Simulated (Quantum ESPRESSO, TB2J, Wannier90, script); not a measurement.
# NbRu: a test of exchange couplings that could not be completed, part 2 of 2

Aim: exchange couplings of NbRu from a Wannier model, and a test of them on the energies of other orders.

Quantum ESPRESSO, Wannier90 and TB2J; PBE, plane waves, collinear spins.

So far. Step 2 (Self-consistent run): The largest moment ends at 0.18 μB, far under the largest typed one.

### Step 7. Couplings by TB2J

On the command line:

```sh
OMP_NUM_THREADS=1 wann2J.py --posfile POSCAR --efermi 20.7351 --kmesh 7 7 7 --elements Nb Ru --prefix_up w_up --prefix_down w_dn --emin -8.8 --nz 60 --rcut 8 --np 1 --output_path TB2J_results > tb2j.out
```

Numbers of over 12 decimals in the logs are rounded to 6 here.

The log of the run:

```text
TB2J version 0.9.22
Copyright (C) 2018-2026  TB2J group.
This software is distributed with the 2-Clause BSD License, without any warranty. For more details, see the LICENSE file delivered with this software.
Reading atomic structure from file ./POSCAR.
Reading Wannier90 hamiltonian: spin up.
Reading Wannier90 hamiltonian: spin down.
Starting to calculate exchange.
Using CPU for calculation.
starting to prepare eigenvalues and eigenvectors for 343 k-points...
Finished preparing eigenvalues and eigenvectors. Time taken: 0.24 seconds
starting to prepare eigenvalues and eigenvectors for 343 k-points...
Finished preparing eigenvalues and eigenvectors. Time taken: 0.23 seconds
A gap is found at -8.746987, set emin to it.
Green's function Calculation started.
All calculation finished. The results are in TB2J_results directory.
```

The job ended after 11 s (1 MPI rank of Arm Neoverse V1, shared host).

The first shells as TB2J gives them (meV; mean, least and largest), not tested:

```
 pair  distance (Å)  pairs   mean   least  largest
Nb-Ru         2.757     16   3.19   -55.0     30.5
Ru-Ru         3.184      6    264    21.2      594
Nb-Nb         3.184      6  -23.7   -39.6     7.69
Ru-Ru         4.503     12  -3.61   -7.33    0.589
Nb-Nb         4.503     12   1.52  -0.219     3.08
```

### Step 8. Order ferro ++

File order.in:

```
&control
  calculation = 'scf', prefix = 'w', outdir = './tmp', pseudo_dir = './pseudo'
/
&system
  ibrav = 0, nat = 2, ntyp = 2
  ecutwfc = 71
  occupations = 'smearing', smearing = 'mp', degauss = 0.009996
  nspin = 2
  starting_magnetization(1) = 0.115
  starting_magnetization(2) = 0.141
/
&electrons
  conv_thr = 1e-07, mixing_beta = 0.25, mixing_mode = 'local-TF', electron_maxstep = 100
/
CELL_PARAMETERS angstrom
 3.18400000 0.00000000 0.00000000
 0.00000000 3.18400000 0.00000000
 0.00000000 0.00000000 3.18400000
ATOMIC_SPECIES
 Nb 1.0 Nb.upf
 Ru 1.0 Ru.upf
ATOMIC_POSITIONS crystal
 Nb 0.00000000 0.00000000 0.00000000
 Ru 0.50000000 0.50000000 0.50000000
K_POINTS automatic
 9 9 9 0 0 0
```

On the command line:

```sh
OMP_NUM_THREADS=1 mpirun -n 4 pw.x -nk 4 -in order.in > order.out
```

The log of the run:

```text
[excerpt: banner, timings and solver notes left out]
[banner, memory and clock lines left out]
     bravais-lattice index     =            0
     lattice parameter (alat)  =       6.0169  a.u.
     unit-cell volume          =     217.8290 (a.u.)^3
     number of atoms/cell      =            2
     number of atomic types    =            2
     number of electrons       =        29.00
[...]
xc contribution           =     -60.23066998 Ry
     ewald contribution        =    -255.85598356 Ry
     total magnetization       =     0.22 Bohr mag/cell
     absolute magnetization    =     0.22 Bohr mag/cell
     convergence has been achieved in  13 iterations
     XML data file, charge density, pseudopotentials, collected wavefunctions
                                        0.00s GPU  (     845 calls)
                                        0.00s GPU  (     845 calls)
[key lines of the parts left out:]
!    total energy              =    -326.75551358 Ry
the Fermi energy is    20.7160 ev
```

Elapsed: 17 s, on 4 MPI ranks; 66 s of CPU time.

The run ends ferromagnetic, with a largest moment of 0.16 μB and 0.024 eV an atom from the first run.

### Step 9. Order antiferro q=(1/2,1/2,1/2) +−+−

File order.in:

```
&control
  calculation = 'scf', prefix = 'w', outdir = './tmp', pseudo_dir = './pseudo'
/
&system
  ibrav = 0, nat = 4, ntyp = 4
  ecutwfc = 71
  occupations = 'smearing', smearing = 'mp', degauss = 0.009996
  nspin = 2
  starting_magnetization(1) = 0.115
  starting_magnetization(2) = -0.115
  starting_magnetization(3) = 0.141
  starting_magnetization(4) = -0.141
/
&electrons
  conv_thr = 1e-07, mixing_beta = 0.25, mixing_mode = 'local-TF', electron_maxstep = 100
/
CELL_PARAMETERS angstrom
 6.36800000 0.00000000 0.00000000
 3.18400000 3.18400000 0.00000000
 3.18400000 0.00000000 3.18400000
ATOMIC_SPECIES
 Nb1 1.0 Nb.upf
 Nb2 1.0 Nb.upf
 Ru1 1.0 Ru.upf
 Ru2 1.0 Ru.upf
ATOMIC_POSITIONS crystal
 Nb1 0.00000000 0.00000000 0.00000000
 Nb2 0.50000000 0.00000000 0.00000000
 Ru1 0.75000000 0.50000000 0.50000000
 Ru2 0.25000000 0.50000000 0.50000000
K_POINTS automatic
 9 9 9 0 0 0
```

The log of the run:

```text
[excerpt: banner, timings and solver notes left out]
[banner, memory and clock lines left out]
     bravais-lattice index     =            0
     lattice parameter (alat)  =      12.0338  a.u.
     unit-cell volume          =     435.6581 (a.u.)^3
     number of atoms/cell      =            4
     number of atomic types    =            4
     number of electrons       =        58.00
[...]
xc contribution           =    -120.46086479 Ry
     ewald contribution        =    -511.71196713 Ry
     total magnetization       =    -0.00 Bohr mag/cell
     absolute magnetization    =     0.00 Bohr mag/cell
     convergence has been achieved in  16 iterations
     XML data file, charge density, pseudopotentials, collected wavefunctions
                                        0.00s GPU  (    1340 calls)
                                        0.00s GPU  (    1340 calls)
[key lines of the parts left out:]
!    total energy              =    -653.51044766 Ry
the Fermi energy is    20.7104 ev
```

Elapsed: 2.1 min, on 4 MPI ranks; 8.2 min of CPU time.

The run ends non-magnetic, with a largest moment of 0.00 μB and 0.026 eV an atom from the first run.

### Step 10. Order antiferro q=(0,1/2,1/2) +−+−

This run holds the same structure in another cell (a 6.368 → 3.184 Å, b 4.503 → 6.368 Å, α 60.0 → 45.0°, β 45.0 → 90.0°, γ 45.0 → 90.0°).

Edit order.in of step 9 so:

```diff
@@ -17,5 +17,5 @@
 CELL_PARAMETERS angstrom
- 6.36800000 0.00000000 0.00000000
- 3.18400000 3.18400000 0.00000000
- 3.18400000 0.00000000 3.18400000
+ 3.18400000 0.00000000 0.00000000
+ 0.00000000 6.36800000 0.00000000
+ 0.00000000 3.18400000 3.18400000
 ATOMIC_SPECIES
@@ -27,5 +27,5 @@
  Nb1 0.00000000 0.00000000 0.00000000
- Nb2 0.50000000 0.00000000 0.00000000
- Ru1 0.75000000 0.50000000 0.50000000
- Ru2 0.25000000 0.50000000 0.50000000
+ Nb2 0.00000000 0.50000000 0.00000000
+ Ru1 0.50000000 0.00000000 0.50000000
+ Ru2 0.50000000 0.50000000 0.50000000
 K_POINTS automatic
```

The log of the run:

```text
[excerpt: banner, timings and solver notes left out]
[banner, memory and clock lines left out]
     bravais-lattice index     =            0
     lattice parameter (alat)  =       6.0169  a.u.
     unit-cell volume          =     435.6581 (a.u.)^3
     number of atoms/cell      =            4
     number of atomic types    =            4
     number of electrons       =        58.00
[...]
xc contribution           =    -120.46026691 Ry
     ewald contribution        =    -511.71196713 Ry
     total magnetization       =    -0.00 Bohr mag/cell
     absolute magnetization    =     0.00 Bohr mag/cell
     convergence has been achieved in  18 iterations
     XML data file, charge density, pseudopotentials, collected wavefunctions
                                        0.00s GPU  (    5513 calls)
                                        0.00s GPU  (    5513 calls)
[key lines of the parts left out:]
!    total energy              =    -653.51127790 Ry
the Fermi energy is    20.7253 ev
```

It took 6.7 min on 4 MPI ranks.

The run ends non-magnetic, with a largest moment of 0.00 μB and 0.023 eV an atom from the first run.

### Step 11. Summary of results

```yaml
test_of_the_couplings: not completed
```

**Reading.** Fewer than two orders converged with their typed signs and full moments, so there is no difference of energies to predict.

[Logs and program files are shortened in this print: banners, set-up blocks, solver, clock and traceback lines can be left out without a mark of their own.]

[Logs are printed without paths, hosts, clocks, repeated set-up lines and the standing remarks that a program may print on its own settings, such as how far it seeks lower states.]

[Hosts, paths, dates, database ids (printed as entryN), source tags and the programs' standing remarks are cut or masked in the printed files.]

[Where a cell is said to come from a database of computed structures, the database is the Materials Project.]

[Lattice constants of own cells that a recipe calls measured were typed without a cited source.]

[This study's Quantum ESPRESSO runs used version 7.5.]
